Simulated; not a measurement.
# Reading EPR parameters

A crystal has the composition NaMO2, where M is a 3d element. A calculation (PBE+U, spin-orbit coupling in second variation) gives:

```
S                            : 3/2
g                            : ⊥ 1.9836, ∥ 1.9815
D, with anisotropic exchange : -0.543 cm⁻¹ (-16.3 GHz)
moment in its sphere         : 2.50 μB
```

Q: Name the magnetic ion and its oxidation state.

The crystal is NaCrO2, space group R-3m. The spin sits on Cr, with 6 O at 2.02 Å round it. With the usual charges of the other elements M must be +3. High-spin ions of that charge with S = 3/2 are d3 and d7, Cr and Ni; the sign of the g shift picks Cr³⁺ d³. Low-spin ions are left aside. The shift is negative: in a shell less than half full the orbital moment opposes the spin.

Measured cost: 36 s on 2 threads of Intel Xeon Platinum 8488C (Sapphire Rapids), shared host (SCF, magnetic anisotropy and fields at the nuclei, PBE+U, spin-polarised, NaCrO2, 4 atoms, k-mesh 7×7×7, cutoff 420 eV).

[Logs are printed without paths, hosts, clocks, repeated set-up lines and the standing remarks that a program may print on its own settings, such as how far it seeks lower states.]

[Hosts, paths, dates, database ids (printed as entryN), source tags and the programs' standing remarks are cut or masked in the printed files.]
